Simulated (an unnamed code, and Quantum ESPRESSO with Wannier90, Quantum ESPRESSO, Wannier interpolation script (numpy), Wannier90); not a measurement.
# Do two codes agree on the Hall response of HRh?

The same cell of HRh goes through two programs. Which numbers are robust?

Calculated with the unnamed code, and Quantum ESPRESSO with Wannier90; PBE, plane waves, spinors with spin–orbit coupling; Wannier interpolation.

Report form: the programs' logs are mostly left out.

## (1) Starting point

The structure is cubic, space group Fm-3m (No. 225). The conventional cell has a = 4.025 Å, b = 4.025 Å, c = 4.025 Å, α = 90.00°, β = 90.00°, γ = 90.00°. Nearest to H lie 6 Rh at 2.01 Å. Nearest to Rh lie 6 H at 2.01 Å. Farther neighbours are not listed.

As a file:

```cif
data_structure
_symmetry_space_group_name_H-M 'P 1'
_symmetry_Int_Tables_number 1
_cell_length_a 2.8461
_cell_length_b 2.8461
_cell_length_c 2.8461
_cell_angle_alpha 60.000
_cell_angle_beta 60.000
_cell_angle_gamma 60.000
_cell_volume 16.30
loop_
_atom_site_label
_atom_site_type_symbol
_atom_site_fract_x
_atom_site_fract_y
_atom_site_fract_z
_atom_site_occupancy
H1 H 0.50000 0.50000 0.50000 1
Rh2 Rh 0.00000 0.00000 0.00000 1
```

The cell is taken from the Materials Project. The cell comes from a database of computed structures and need not be a phase that has been made.

## (2) The state with spin–orbit coupling, the unnamed code

Anomalous and spin Hall currents need spin–orbit coupling here, so the states are spinors from the start. The run fixes the density and the energy scale for the windows of the Wannier step. With the coupling on, the direction of the moments lowers the symmetry and decides which components may be finite. A path through the zone is solved too, as a test for the model.

Starting order: parallel moments, majority spin along (0.00, 0.00, 1.00).

Input file input.yaml:

```yaml
crystal:
  lattice:
    - [0.0, 2.0124788818, 2.0124788818]
    - [2.0124788818, 0.0, 2.0124788818]
    - [2.0124788818, 2.0124788818, 0.0]
  atoms:
    - { symbol: H, position: [0.5, 0.5, 0.5] }
    - { symbol: Rh, position: [0.0, 0.0, 0.0], spin: 1.0, spin_axis: [0.0, 0.0, 1.0] }
kpoints:
  mp_grid: { grid: [9, 9, 9] }
  band_path:
    path:
      - [0.0, 0.0, 0.0]
      - [0.5, 0.0, 0.5]
      - [0.625, 0.25, 0.625]
      - [0.375, 0.375, 0.75]
      - [0.0, 0.0, 0.0]
      - [0.5, 0.5, 0.5]
    npoints: 15
scf:
  occupations: { method: fermi_dirac, width: 0.05 }
  n_extra_bands: 12
  max_iter: 120
hamiltonian:
  xc: pbe
  pseudopotentials: { kind: nc_fr }
magnetization:
  noncollinear: true
  spin_orbit: true
basis:
  ecutwfc: 960.0
output:
  write_bands: true
  eigenvalues: true
checkpoint:
  write: ck
```

The run is started by

```bash
dft run input.yaml --threads 2 --pin off --max-ram 6144MiB --backend cpu --events-out ev --progress --plain --runs-dir out
```

The job ended after 39 s (2 threads of Arm Neoverse V2, shared host; peak memory 0.41 GiB; 78 s of CPU time).

Read from the output:

| Item | Value |
| --- | --- |
| Fermi energy | 19.98 eV |
| magnetization | 0 μB |

The moments are lost.

The cutoff lies under the one recommended for these potentials, to save time; total energies need not be converged at it.

## (3) Wannier functions

The dense sums are done on a tight-binding model made from this coarse mesh. The frozen window covers the Fermi energy, where the model has to be best; the outer window reaches high to give the trial orbitals states to project on.

Trial orbitals: H 1s, Rh 5s, Rh 5p and Rh 4d (20 spinor functions). The windows are counted from the Fermi energy of the run before: outer to 48.0 eV above it, frozen to 3.0 eV.

input.yaml, the sections that differ from step 2:

```yaml
kpoints:
  mp_grid: { grid: [9, 9, 9] }
checkpoint:
  read: ck
  post_process_only: true
output:
  wannier:
    kmesh: [6, 6, 6]
    projections:
      - { species: H, l: s, shell: 1 }
      - { species: Rh, l: s, shell: 5 }
      - { species: Rh, l: p, shell: 5 }
      - { species: Rh, l: d, shell: 4 }
    seedname: w
    disentanglement: { window: [9.01, 67.98], frozen_window: [9.01, 22.98] }
# crystal, scf, hamiltonian, magnetization, basis: as in step 2
```

It took 49 s on 2 threads; peak memory 0.92 GiB; 95 s of CPU time.

The run warns that some states missed the solver's threshold; the test on the path below shows whether that reached the model.

The run wrote the overlaps, projections and energies for the next step.

## (4) Interpolation on dense meshes

The spin Berry curvature peaks sharply where spin–orbit coupling splits states near the Fermi energy, so the sum is repeated on finer meshes, and a temperature smooths the occupation step.

A script picks the subspace from the projections, lowers the spread by a short descent, and takes spin and orbital operators from the orthonormalised projections. Pairs of states closer than 0.02 eV are damped in the spin and orbital sums (the key broadening serves the optics alone). Meshes are rounded to multiples of the Wannier mesh, and the results are averaged over the point group, which imposes its zeros and equalities. The tops of the windows are set anew from the energies on the Wannier mesh. Vectors are given as (σ_yz, σ_zx, σ_xy). The axis is that of the majority spin, which the programs print as a positive magnetization (up less down electrons); the magnetic moment of electrons points against their spin, so papers that count along it give the other sign.

Input file berry.in:

```
seed = w
model = projections
fermi_energy = 19.97808
temperature = 300
threads = 2
electrons = 10
meshes = 42 42 42  90 90 90  138 138 138
reduce_mesh = true
outer_window = 9.01 67.36
frozen_window = 9.01 22.98
subspace_iterations = 15
spread_steps = 150
start = atomic
broadening = 0.05
bands_file = bands.tsv
path = 0 0 0  0.5 0 0.5  0.625 0.25 0.625  0.375 0.375 0.75  0 0 0  0.5 0.5 0.5
check_window = 1.5
```

The run is started by

```bash
python berry.py berry.in
```

Run time: 79 s. Hardware: 2 threads; peak memory 0.43 GiB; 2.5 min of CPU time.

The model follows the run's bands within 1.5 eV of the Fermi energy to 6.9 meV r.m.s. and 23 meV at worst, inside the 50 and 400 meV that were set as limits.

On the meshes from coarse to fine the spin Hall component z:xy at 300 K reads 1661, 1658 and 1659 (hbar/e) S/cm. The last step changes it by under 1 %, so at the Fermi energy the sum has settled for this model.

T = 300 K, mesh [138, 138, 138]. Table of spin Hall conductivity, z:xy = x:yz = y:zx by shift of the Fermi energy, zero at the neutral filling:

```tsv
shift of the Fermi energy (eV)	spin Hall conductivity, z:xy = x:yz = y:zx ((hbar/e) S/cm)
-1.50	-334
-1.35	-461
-1.20	-265
-1.05	-179
-0.95	-132
-0.80	-55.6
-0.65	40.9
-0.50	188
-0.35	454
-0.20	809
-0.05	1453
0.00	1659
0.05	1741
0.20	1374
0.35	921
0.50	577
0.65	413
0.80	330
0.95	273
1.05	243
1.20	208
1.35	180
1.50	158
```

## (5) The state with spin–orbit coupling, Quantum ESPRESSO

The second program starts from the same cell and the same pattern of moments (typed as fractions of the valence charge, somewhat larger).

Starting order: parallel moments, majority spin along (0.00, 0.00, 1.00).

Input file scf.in:

```
&control
  calculation = 'scf', prefix = 'w', outdir = './tmp', pseudo_dir = './pseudo'
/
&system
  ibrav = 0, nat = 2, ntyp = 2
  ecutwfc = 90
  occupations = 'smearing', smearing = 'fd', degauss = 0.003675
  nbnd = 31
  noncolin = .true., lspinorb = .true.
  starting_magnetization(2) = 0.088, angle1(2) = 0.0000, angle2(2) = 0.0000
/
&electrons
  conv_thr = 1e-09, mixing_beta = 0.4, mixing_mode = 'plain', electron_maxstep = 100
/
CELL_PARAMETERS angstrom
 0.00000000 2.01247888 2.01247888
 2.01247888 0.00000000 2.01247888
 2.01247888 2.01247888 0.00000000
ATOMIC_SPECIES
 H 1.0 H.upf
 Rh 1.0 Rh.upf
ATOMIC_POSITIONS crystal
 H 0.50000000 0.50000000 0.50000000
 Rh 0.00000000 0.00000000 0.00000000
K_POINTS automatic
 12 12 12 0 0 0
```

The run is started by

```bash
OMP_NUM_THREADS=1 mpirun -n 2 pw.x -nk 2 -in scf.in > scf.out
```

Numbers from this step:

- Fermi energy: 19.98 eV
- magnetization: 0, 0, -0.01 μB
- absolute magnetization: 0.01 μB

The moments are lost.

## (6) Non-self-consistent run

This interface needs every point of a uniform mesh, without symmetry, and many empty states for the outer window.

Input file nscf.in:

```
&control
  calculation = 'nscf', prefix = 'w', outdir = './tmp', pseudo_dir = './pseudo', verbosity = 'low'
/
&system
  ibrav = 0, nat = 2, ntyp = 2
  ecutwfc = 90
  occupations = 'smearing', smearing = 'fd', degauss = 0.003675
  nbnd = 50
  noncolin = .true., lspinorb = .true.
  starting_magnetization(2) = 0.088, angle1(2) = 0.0000, angle2(2) = 0.0000
  nosym = .true., noinv = .true.
/
&electrons
  conv_thr = 1e-09, mixing_beta = 0.4, mixing_mode = 'plain', electron_maxstep = 100, diago_full_acc = .true.
/
CELL_PARAMETERS angstrom
 0.00000000 2.01247888 2.01247888
 2.01247888 0.00000000 2.01247888
 2.01247888 2.01247888 0.00000000
ATOMIC_SPECIES
 H 1.0 H.upf
 Rh 1.0 Rh.upf
ATOMIC_POSITIONS crystal
 H 0.50000000 0.50000000 0.50000000
 Rh 0.00000000 0.00000000 0.00000000
K_POINTS crystal
216
 0.0000000000 0.0000000000 0.0000000000 0.00462963
 0.0000000000 0.0000000000 0.1666666667 0.00462963
 0.0000000000 0.0000000000 0.3333333333 0.00462963
 ... (the rest of the uniform mesh)
```

The run is started by

```bash
OMP_NUM_THREADS=1 mpirun -n 2 pw.x -nk 2 -in nscf.in > nscf.out
```

## (7) The interface to Wannier90

Overlaps between neighbouring points give spreads and the position operator; the spin matrices serve the spin current.

Input file pw2wan.in:

```
&inputpp
  outdir = './tmp', prefix = 'w', seedname = 'w'
  write_mmn = .true., write_amn = .true., write_spn = .true., spn_formatted = .true.
/
```

The run is started by

```bash
OMP_NUM_THREADS=1 mpirun -n 2 pw2wannier90.x -in pw2wan.in > pw2wannier90.out
```

## (8) Wannier90

The subspace is chosen for smoothness across the zone with the frozen states kept; with no localisation steps the functions are the projections of the trial orbitals on that subspace.

Input file w.win:

```
num_wann = 20
num_bands = 42
exclude_bands = 1-8
dis_win_max = 62.85
dis_froz_max = 22.98
dis_num_iter = 100
dis_conv_tol = 1e-7
dis_mix_ratio = 0.8
num_iter = 0
conv_tol = 1e-6
conv_window = 4
num_print_cycles = 50
guiding_centres = true
spinors = true
spn_formatted = true
write_u_matrices = true
begin projections
f=0.500000,0.500000,0.500000:s
f=0.000000,0.000000,0.000000:s;p;d
end projections
begin unit_cell_cart
ang
 0.00000000 2.01247888 2.01247888
 2.01247888 0.00000000 2.01247888
 2.01247888 2.01247888 0.00000000
end unit_cell_cart
begin atoms_frac
H 0.50000000 0.50000000 0.50000000
Rh 0.00000000 0.00000000 0.00000000
end atoms_frac
mp_grid = 6 6 6
begin kpoints
 0.0000000000 0.0000000000 0.0000000000
 0.0000000000 0.0000000000 0.1666666667
 0.0000000000 0.0000000000 0.3333333333
 ... (the rest of the uniform mesh)
end kpoints
```

The run is started by

```bash
OMP_NUM_THREADS=1 mpirun -n 2 wannier90.x w > wannier90.out
```

Read from the output:

```
gauge-invariant spread : 14.01 Å²
diagonal spread        : 3.81e-5 Å²
off-diagonal spread    : 10.02 Å²
total spread           : 24.03 Å²
```

Interpolated by postw90 (geninterp) along a path through the zone, the model misses the run's bands near the Fermi energy by 5.2 meV r.m.s. (30 meV at most).

## (9) Sums over the zone

The same sums are made on Wannier90's model.

A script takes Wannier90's subspace and gauge as they are, with no iterations of its own, and reads the exact spin matrices. Pairs of states closer than 0.02 eV are damped in the spin and orbital sums (the key broadening serves the optics alone). Meshes are rounded to multiples of the Wannier mesh, and the results are averaged over the point group, which imposes its zeros and equalities. Vectors are given as (σ_yz, σ_zx, σ_xy). The axis is that of the majority spin, which the programs print as a positive magnetization (up less down electrons); the magnetic moment of electrons points against their spin, so papers that count along it give the other sign.

Input file berry.in:

```
seed = w
model = wannier90
reduce_mesh = true
fermi_energy = 19.98004
temperature = 300
threads = 2
electrons = 10
meshes = 42 42 42  90 90 90  138 138 138
outer_window = 8.96 62.85
frozen_window = 8.96 22.98
broadening = 0.05
```

The run is started by

```bash
python berry.py berry.in
```

The job ended after 82 s (2 threads; peak memory 0.35 GiB; 2.7 min of CPU time).

The model follows the run's bands within 1.5 eV of the Fermi energy to 5.2 meV r.m.s. and 30 meV at worst, inside the 50 and 400 meV that were set as limits.

On the meshes from coarse to fine the spin Hall component z:xy at 300 K reads 1668, 1663 and 1664 (hbar/e) S/cm. The last step changes it by under 1 %, so at the Fermi energy the sum has settled for this model.

## (10) Side by side

Potentials: norm-conserving in the unnamed code, norm-conserving in Quantum ESPRESSO (the same PseudoDojo files). Cutoffs 960 and 1224.5 eV, self-consistent meshes 9×9×9 and 12×12×12, smearing 0.05 and 0.05 eV.

```tsv
quantity	unnamed code	Quantum ESPRESSO
spin Hall conductivity ((hbar/e) S/cm)	1659	1664
miss along the path near the Fermi energy, r.m.s. (eV)	0.006891	0.0052
```

The runs together, line z:xy. The spin Hall conductivity, z:xy by shift of the Fermi energy, zero at the neutral filling; values in (hbar/e) S/cm:

```tsv
shift of the Fermi energy (eV)	unnamed code	Quantum ESPRESSO
-1.50	-334	-323
-1.40	-451	-441
-1.35	-461	-452
-1.25	-315	-312
-1.20	-265	-263
-1.10	-204	-205
-1.00	-155	-158
-0.95	-132	-134
-0.85	-82.4	-86.4
-0.75	-26.6	-31.8
-0.70	5.2	0.2
-0.60	81.5	76.1
-0.55	129	123
-0.45	265	255
-0.35	454	447
-0.30	549	548
-0.20	809	821
-0.10	1214	1222
-0.05	1453	1456
0.00	1659	1664
0.05	1741	1750
0.10	1685	1691
0.20	1374	1362
0.30	1053	1034
0.35	921	901
0.45	680	663
0.55	500	486
0.60	450	436
0.70	382	369
0.75	355	344
0.85	310	300
0.95	273	266
1.00	258	251
1.10	231	226
1.20	208	204
1.25	198	194
1.35	180	178
1.40	172	170
1.50	158	156
```

## (11) By hand

The volume an atom is 8.15 Å³, and its cube root, d = 2.01 Å, serves as a length scale. One conductance quantum over that length gives (e²/h)/d = 3.874×10⁻⁵ S / 2.01×10⁻⁸ cm = 1927 S/cm. The computed 1664 (ħ/e) × S/cm is 0.86 of that. For a sample with a resistivity of 50 μΩ cm (σ = 2×10⁴ S/cm, a value assumed for the example) the spin Hall angle, θ = (2e/ħ) σ_s/σ, would be 2 × 1664/20000 = 17 %; authors who leave out the factor 2 quote half of that.

## (12) Summary of results

* spin Hall conductivity, the unnamed code: 1659 (hbar/e) S/cm
* spin Hall conductivity, Quantum ESPRESSO: 1664 (hbar/e) S/cm

**Reading.** The spin Hall conductivities, 1659 and 1664, differ by 0.30 % of the larger. Over the scan the two curves (z:xy) lie furthest apart at a shift of 0.35 eV (921 against 901), which is 1.2 % of the larger curve's peak. Both models are summed by one script on like meshes, so this tests the states and the Wannier functions, not the sum. The spin operators differ too: projected for the unnamed code, exact for Quantum ESPRESSO. postw90, at 0 K, on coarse meshes and at the typed Fermi energy, gives a spin Hall component z:xy of 1963 on 24×24×24; sums at 0 K on such meshes scatter, so these are rough checks. Only the intrinsic part is computed; wherever there are carriers, scattering adds side-jump and skew parts of either sign. The typed moments were lost or fell under 0.15 μB, so the values are those of a state taken as non-magnetic. The cell comes from a database of computed structures and need not be a phase that has been made.

[Logs and program files are shortened in this print: banners, set-up blocks, solver, clock and traceback lines can be left out without a mark of their own.]

[Logs are printed without paths, hosts, clocks, repeated set-up lines and the standing remarks that a program may print on its own settings, such as how far it seeks lower states.]

[Hosts, paths, dates, database ids (printed as entryN), source tags and the programs' standing remarks are cut or masked in the printed files.]

[Where a cell is said to come from a database of computed structures, the database is the Materials Project.]

[Lattice constants of own cells that a recipe calls measured were typed without a cited source.]

[This study's Quantum ESPRESSO runs used version 7.5.]
